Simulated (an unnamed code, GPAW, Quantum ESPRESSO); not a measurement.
## Bands by layer and vacuum level of monolayer YCl

How far below the vacuum do the levels of monolayer YCl lie, and where along the normal do they sit?

Main program and level: unnamed code, Quantum ESPRESSO 7.5 and GPAW 26.7.0; DFT, PBEsol, plane-wave PAW, default files, scalar-relativistic, in the first sound run; inputs show where later runs differ.

### 1. The structure

Symmetry: R-3m, No. 166, trigonal system. Conventional cell: a = 3.752 Å, b = 3.752 Å, c = 27.525 Å, α = 90.00°, β = 90.00°, γ = 120.00°. Nearest to Y lie 3 Cl at 2.75 Å. Cl has 3 Y at 2.75 Å nearest. Farther neighbours and most contacts between anions are not listed.

### 2. The crystal that the slab is cut from

The crystal itself, as given and without relaxation, is the reference for what the surface changes.

File input.yaml:

```yaml
crystal:
  lattice:
    - [1.87615, 1.0831957075, 9.175]
    - [-1.87615, 1.0831957075, 9.175]
    - [0.0, -2.1663914151, 9.175]
  atoms:
    - { symbol: "Y", position: [0.78317, 0.78317, 0.78317] }
    - { symbol: "Y", position: [0.21683, 0.21683, 0.21683] }
    - { symbol: Cl, position: [0.6117, 0.6117, 0.6117] }
    - { symbol: Cl, position: [0.3883, 0.3883, 0.3883] }
kpoints:
  mp_grid: { grid: [8, 8, 8] }
scf:
  occupations: { method: fermi_dirac, width: 0.02 }
  n_extra_bands: 4
hamiltonian:
  xc: pbesol
  pseudopotentials: { kind: paw }
output:
  forces: true
  stress: true
```

Command:

```sh
> dft run input.yaml --threads 4 --pin off --max-ram 12288MiB --backend cpu --events-out ev --progress --plain --runs-dir out
```

Numbers of over 12 decimals in the logs are rounded to 6 here.

Log:

```text
basis.fft_grid_basis auto: the FFT boxes are laid along the combinations [[1, 0, -1], [0, 1, -1], [0, 0, 1]] of the cell's own vectors, 3.752, 3.752 and 9.427 Å long. The dense box has 27×27×64 points. Along the cell's own vectors, as sized, it would have 64×64×64, 5.62 times as many. Of the 12 symmetry operations that the crystal satisfies within crystal.symmetry.tolerance (time reversal apart; of a slab, those that [...]
scf.n_extra_bands = 4 over 18 filled bands (N_el = 36.0): the run solves 22 bands
Engine: dft, x86_64-unknown-linux-gnu
Pseudopotentials: kind: paw
Pseudopotential: Y, paw, valence charge 11, recommended cutoff 420 eV (normal), Y.paw
Pseudopotential: Cl, paw, valence charge 7, recommended cutoff 420 eV (normal), Cl.paw
Functional definition: PBEsol
  exchange = pbesol_x
  correlation = pbesol_c
Crystal: 4 atoms, lattice volume = 111.875 Å³
Basis set: ecut = 420 eV, 2197 PW (Γ), FFT grids on a1−a3, a2−a3, a3, exchange–correlation on 54×54×128 points (8 copies of the dense FFT grid, shifted against one another)
Bands: 22, of which v1, the nominal top of the filled ones, is band 18 counted from 1 (17 counted from 0)
Symmetry: 12 space group operations
Space group: R-3m (ITA 166), of the structure as read, at distance tolerance 4.8e-5 Å
k-points: 65 of 512
Non-local potential: Y, projectors of the file, l = 0: 3, l = 1: 2, l = 2: 2, l = 3: 1
Non-local potential: Cl, projectors of the file, l = 0: 2, l = 1: 2, l = 2: 2
PAW form: soft (Blöchl's): semilocal exchange-correlation on the pseudo side does not see the compensation charge
PAW frozen core: Y, regenerated for the run's functional, and the local potential with it (the file was generated under x = pbe(κ = 0.804, μ = 0.219515), c = pbe(β = 0.066725))
PAW frozen core: Cl, regenerated for the run's functional, and the local potential with it (the file was generated under x = pbe(κ = 0.804, μ = 0.219515), c = pbe(β = 0.066725))
PAW one-centre angular grid: Y, 590 points (default); XC on 64 Gauss nodes
PAW one-centre angular grid: Cl, 110 points (default); XC on 64 Gauss nodes
Initial density: superposition of atomic densities (neutral atoms: chi_scale 0, normalization atom), corrected by the library's trained network
Initial wavefunctions: pseudopotential atomic-orbital guess
Functional: x = pbesol(κ = 0.804, μ = 0.123457), c = pbesol(β = 0.046)
SCF iter   1: F=—  HF=-9717.657861 eV  |F-HF|=—  |Δ(HF+E_count)|=         —  Δρ=3.90e-3  dr2=2.11e-2  ethr=1.77e-3  ⟨swp⟩=6.3  Hψ=6430  notcnv=0
preconditioner: auto → LDOS  [metal: Δε(μ)=0.001 eV  Ē_g=5.631 eV  σ=0.020 eV  W_gap=0.01  n_scr=30 (ndim 8)  ℏωp=14.0 eV  f_vac=0.037  D(μ)=15.58/eV (n_scr^D=224)  β→1.0]
SCF iter   2: F=—  HF=-9717.655055 eV  |F-HF|=—  |Δ(HF+E_count)|=   2.81e-3  Δρ=1.49e-3  dr2=2.20e-3  ethr=5.87e-5  ⟨swp⟩=2.0  Hψ=2860  notcnv=0
SCF iter   3: F=—  HF=-9717.655062 eV  |F-HF|=—  |Δ(HF+E_count)|=   7.83e-6  Δρ=3.91e-4  dr2=3.28e-4  ethr=6.10e-6  ⟨swp⟩=2.0  Hψ=2320  notcnv=0
SCF iter   4: F=—  HF=-9717.655013 eV  |F-HF|=—  |Δ(HF+E_count)|=   4.90e-5  Δρ=1.33e-4  dr2=3.67e-5  ethr=9.12e-7  ⟨swp⟩=2.0  Hψ=2327  notcnv=0
SCF iter   5: F=—  HF=-9717.655013 eV  |F-HF|=—  |Δ(HF+E_count)|=   2.20e-7  Δρ=5.06e-5  dr2=1.91e-5  ethr=1.02e-7  ⟨swp⟩=2.9  Hψ=2746  notcnv=0
SCF iter   6: F=—  HF=-9717.655011 eV  |F-HF|=—  |Δ(HF+E_count)|=   2.24e-6  Δρ=3.23e-5  dr2=5.64e-6  ethr=5.30e-8  ⟨swp⟩=1.1  Hψ=1438  notcnv=0
SCF iter   7: F=—  HF=-9717.655010 eV  |F-HF|=—  |Δ(HF+E_count)|=   8.31e-7  Δρ=9.71e-6  dr2=1.75e-7  ethr=1.57e-8  ⟨swp⟩=2.0  Hψ=1804  notcnv=0
SCF iter   8: F=-9717.655010 eV  HF=-9717.655010 eV  |F-HF|=7.97e-9  |Δ(HF+E_count)|=   2.37e-9  Δρ=3.96e-6  dr2=1.65e-8  ethr=2.78e-10  ⟨swp⟩=4.1  Hψ=5115  notcnv=0
SCF 1 converged in 8 iterations: F = -9717.655010 eV  dr2 = 1.65e-8
  greatest PAW one-centre occupation: 0.993 electrons in one spin orbital (limit 2), on the Y atom at site 1 (counted from 0), in its partial waves of l = 0
SCF converged after 8 iterations
Free energy (F): -9717.655010 eV
Harris-Foulkes:  -9717.655010 eV  (|F-HF|=7.97e-9)
Internal energy: -9717.635092 eV  (E = F + TS)
E sigma→0 (E₀):  -9717.645051 eV
Entropy (-TS):   -0.019918 eV (-4.979 meV/atom)
Fermi energy:    7.418206 eV
--- Per-component energies (eV) ---
  E_band       = -302.853262
  E_kinetic    = 931.657155
  E_local      = -1930.293096  (includes V_loc(G=0)·N_el)
  E_nonlocal   = 160.487988
  E_hartree    = 639.001538
  E_xc         = -555.355434
  E_vxc        = -639.051105  (∫ρ·V_xc dr)
  E_paw        = -6830.352566  (= ΣΔE_a)
  E_vpaw       = -103.657119  (= ΣTr[D̂ρ^β])
  E_aug_tail   = 0.000193  (compensation charges beyond the density's cutoff)
  E_ewald      = -2133.235279
  E_core_change = 0.454410  (= ΣΔE_core)
  E_smearing   = -0.019918  (= −TS)
  E_closure    = -0.000000  (closes the sum)
  Σ components = -9717.655010   (vs F -9717.655010, Δ=0.00e0)
--- Forces (eV/Å), atoms counted from 1 ---
  atom   1  Y      0.00000000     0.00000000    -0.12236661
  atom   2  Y      0.00000000    -0.00000000     0.12236661
  atom   3  Cl     0.00000000     0.00000000    -0.00290954
  atom   4  Cl     0.00000000    -0.00000000     0.00290954
  max |Σ_I F_I| component: 1.30e-18 eV/Å
--- Stress (GPa, compression-positive) ---
       -1.480856       0.000000       0.000000
        0.000000      -1.480856      -0.000000
        0.000000      -0.000000       0.922347
  P = ⅓ Tr σ = -0.6798 GPa (-6.798 kbar)
```

Run time: 1.6 s. Hardware: 4 threads of Intel Xeon Platinum 8488C (Sapphire Rapids), shared host; peak memory 0.55 GiB; 5.4 s of CPU time.

Reading the cycles: dr2 is the Hartree energy of the density residual (eV), the measure of convergence; HF is the Harris–Foulkes estimate of the energy, which meets the free energy F at convergence.

This step gave:

```yaml
free_energy: -9717.6550 eV
energy_at_zero_smearing: -9717.6451 eV
smearing_term_ts: 0.01992 eV
fermi_energy: 7.418 eV
symmetry_operations: 12
pressure: -0.6798 GPa
```

The largest force, 0.12 eV/Å, shows that the atoms would still move at this level, mesh and basis.

### 3. Relaxing the atoms

System of this step: YCl. The cell holds 4 atoms: 2 Cl and 2 Y. Cell: a = 3.752 Å, b = 3.752 Å, c = 21.149 Å, α = 90.0°, β = 90.0°, γ = 120.0°. It derives from YCl. How the cell was made: sheets cut from a layered crystal; 1 sheet. Regions: L1, 1 atom (1 Cl); L2, 1 atom (1 Y); L3, 1 atom (1 Y); rest, 1 atom (1 Cl). Vacuum lies along c.

The cut or typed positions aren't at rest, and spectra shift with geometry, so the relaxation comes first. A dispersion term is on.

File input.yaml:

```yaml
crystal:
  lattice:
    - [3.7523, 0.0, 0.0]
    - [-1.87615, 3.249587123, 0.0]
    - [0.0, 0.0, 21.149085]
  atoms:
    - { symbol: Cl, position: [0.333333333, 0.666666667, 0.645374729] }
    - { symbol: "Y", position: [0.0, 0.0, 0.565286311] }
    - { symbol: "Y", position: [0.666666667, 0.333333333, 0.434713689] }
    - { symbol: Cl, position: [0.333333333, 0.666666667, 0.354625271] }
kpoints:
  mp_grid: { grid: [6, 6, 1] }
scf:
  occupations: { method: fermi_dirac, width: 0.02 }
  n_extra_bands: 8
hamiltonian:
  xc: pbesol
  pseudopotentials: { kind: paw }
  dispersion: d3bj
output:
  forces: true
  write_potential: true
  volumetric_format: []
relax:
  f_tol: 0.03
  max_steps: 45
```

Log:

```text
[...]
Crystal: 4 atoms, lattice volume = 257.880 Å³
Basis set: ecut = 420 eV, 5039 PW (Γ), exchange–correlation on 54×54×288 points (8 copies of the dense FFT grid, shifted against one another)
Bands: 26, of which v1, the nominal top of the filled ones, is band 18 counted from 1 (17 counted from 0)
Symmetry: 12 space group operations
[...]
k-points: 7 of 36
[...]
SCF iter   1: F=—  HF=-9718.435625 eV  |F-HF|=—  |Δ(HF+E_count)|=         —  Δρ=2.61e-3  dr2=3.40e-2  ethr=1.77e-3  ⟨swp⟩=7.9  Hψ=973  notcnv=0
[...]
SCF iter   7: F=-9718.430476 eV  HF=-9718.430473 eV  |F-HF|=3.14e-6  |Δ(HF+E_count)|=   1.23e-5  Δρ=3.86e-5  dr2=3.51e-6  ethr=6.25e-8  ⟨swp⟩=12.0  Hψ=1404  notcnv=0
SCF 1 converged in 7 iterations: F = -9718.430476 eV  dr2 = 3.51e-6
[...]
relax step   1: F+E_penalty+E_count = -9718.43047605 eV  Δ(F+E_penalty+E_count) = +0.000e0 eV  max|allowed force component| = 4.798e-2 eV/Å  Δτ_max = 0.0000 Å  (7 SCF iters, dr2 threshold 2.25e-5 eV, accepted)
[...]
iter 1 solved again at ethr=1.30e-4 eV; its pass at ethr=3.10e-3 eV (dr2=4.69e-2 eV) is discarded
[...]
SCF iter   9: F=-9718.364613 eV  HF=-9718.364613 eV  |F-HF|=1.35e-7  |Δ(HF+E_count)|=   3.61e-7  Δρ=4.20e-6  dr2=2.93e-8  ethr=2.78e-10  ⟨swp⟩=10.0  Hψ=1180  notcnv=0
SCF 2 converged in 9 iterations: F = -9718.364613 eV  dr2 = 2.93e-8
relax step   2: F+E_penalty+E_count = -9718.36461286 eV  Δ(F+E_penalty+E_count) = +6.586e-2 eV  max|allowed force component| = 6.273e-1 eV/Å  Δτ_max = 0.1098 Å  (9 SCF iters, rejected (line search))
SCF iter   1: F=—  HF=-9718.436473 eV  |F-HF|=—  |Δ(HF+E_count)|=         —  Δρ=3.11e-3  dr2=4.47e-2  ethr=1.14e-3  ⟨swp⟩=4.9  Hψ=544  notcnv=0  defer=10
[...]
SCF iter   9: F=-9718.430775 eV  HF=-9718.430775 eV  |F-HF|=4.47e-7  |Δ(HF+E_count)|=   9.54e-7  Δρ=7.87e-6  dr2=9.08e-8  ethr=2.78e-10  ⟨swp⟩=8.4  Hψ=1269  notcnv=0
SCF 3 converged in 9 iterations: F = -9718.430775 eV  dr2 = 9.08e-8
relax step   3: F+E_penalty+E_count = -9718.43077513 eV  Δ(F+E_penalty+E_count) = -2.991e-4 eV  max|allowed force component| = 5.893e-3 eV/Å  Δτ_max = 0.0058 Å  (9 SCF iters, accepted)
NSCF: frozen V_eff on 7 k-points
the band table was solved once a step of the walk had ended and its energy, with any forces and stress, was formed, with the checks that follow a solve (1206 applications of the Hamiltonian). They found nothing against the state; the energy, forces and stress were not computed again (output.eigenvalues in the input reference)
WARN: The input density's exchange-correlation potential varies sharply where the density is thin. Do not read a vacuum level from v_tot or v_xc, or from such a field of the output density. On a cell that repeats whose density bears no net charge and no dipole along the vacuum's axis use v_es (v_loc + v_h of the components); under efield.dipole_correction with no amplitude use v_es + v_field, which holds any external [...]
SCF converged after 9 iterations
Free energy (F): -9718.430775 eV
[...]
Internal energy: -9718.411301 eV  (E = F + TS)
E sigma→0 (E₀):  -9718.421038 eV
Entropy (-TS):   -0.019474 eV (-4.868 meV/atom)
Fermi energy:    0.594922 eV
[...]
--- Forces (eV/Å), atoms counted from 1 ---
  atom   1  Cl     0.00000000     0.00000000    -0.00122220
  atom   2  Y      0.00000000     0.00000000     0.00589277
  atom   3  Y      0.00000000    -0.00000000    -0.00589277
  atom   4  Cl    -0.00000000    -0.00000000     0.00122220
  max |Σ_I F_I| component: 8.67e-19 eV/Å
--- Band table (eV; the first three rows and the last of 7) ---
  k-point 0: bands = [... 14 lower, -3.5533, -3.5533, -1.2717, 0.5081, 2.3393, 2.3393, 2.5519, 2.9417, ... 4 higher]
  k-point 1: bands = [... 14 lower, -3.6519, -3.6236, -0.9864, 0.5700, 1.6410, 2.5095, 2.5560, 2.9763, ... 4 higher]
  k-point 2: bands = [... 14 lower, -3.7953, -3.7697, -0.4738, 0.5264, 0.8630, 2.0218, 2.9231, 3.8657, ... 4 higher]
  k-point 6: bands = [... 14 lower, -4.1220, -4.0977, 0.2324, 0.5922, 0.5922, 3.0831, 3.0831, 3.5920, ... 4 higher]
--- Relaxed structure (3 steps of the walk, 2 accepted, 0 SCFs on fresh bases) ---
  F+E_penalty+E_count = -9718.43077513 eV   max|allowed force component| = 5.893e-3 eV/Å
  atoms:
    - { symbol: Cl, position: [0.333333, 0.666667, 0.645642] }
    - { symbol: Y, position: [4.7740025650137625e-18, 1.394412737617181e-17, 0.565562] }
    - { symbol: Y, position: [0.666667, 0.333333, 0.434438] }
    - { symbol: Cl, position: [0.333333, 0.666667, 0.354358] }
```

Elapsed: 2.4 s, on 4 threads; peak memory 0.63 GiB; 8.2 s of CPU time.

Step by step:

```tsv
step	energy less that of the first step (eV)	largest force component (eV/Å)
1	0.0000	0.0480
2	0.0659	0.6273
3	-0.0003	0.0059
```

Relaxation step 2 was tried and not accepted.

Forces are held to the 12 operations that the run works with; a distortion that breaks them can't arise in this run.

Final coordinates:

```cif
data_structure
_symmetry_space_group_name_H-M 'P 1'
_symmetry_Int_Tables_number 1
_cell_length_a 3.7523
_cell_length_b 3.7523
_cell_length_c 21.1491
_cell_angle_alpha 90.000
_cell_angle_beta 90.000
_cell_angle_gamma 120.000
_cell_volume 257.88
loop_
_atom_site_label
_atom_site_type_symbol
_atom_site_fract_x
_atom_site_fract_y
_atom_site_fract_z
_atom_site_occupancy
Cl1 Cl 0.33333 0.66667 0.64564 1
Y2 Y 0.00000 0.00000 0.56556 1
Y3 Y 0.66667 0.33333 0.43444 1
Cl4 Cl 0.33333 0.66667 0.35436 1
```

Numbers from this step:

| Item | Value |
| --- | --- |
| free energy | -9718.4308 eV |
| energy at zero smearing | -9718.4210 eV |
| smearing term TS | 0.01947 eV |
| Fermi energy | 0.5949 eV |
| work function, upper face | 4.628 eV |
| work function, lower face | 4.628 eV |

(Part 1 of 7 ends here.)

[Logs are printed without paths, hosts, clocks, repeated set-up lines and the standing remarks that a program may print on its own settings, such as how far it seeks lower states.]

[Hosts, paths, dates, database ids (printed as entryN), source tags and the programs' standing remarks are cut or masked in the printed files.]

[Maps of the electrostatic potential energy from the unnamed code leave out the sawtooth potential of an applied field or a dipole correction, so their vacuum need not be flat; work functions include it.]
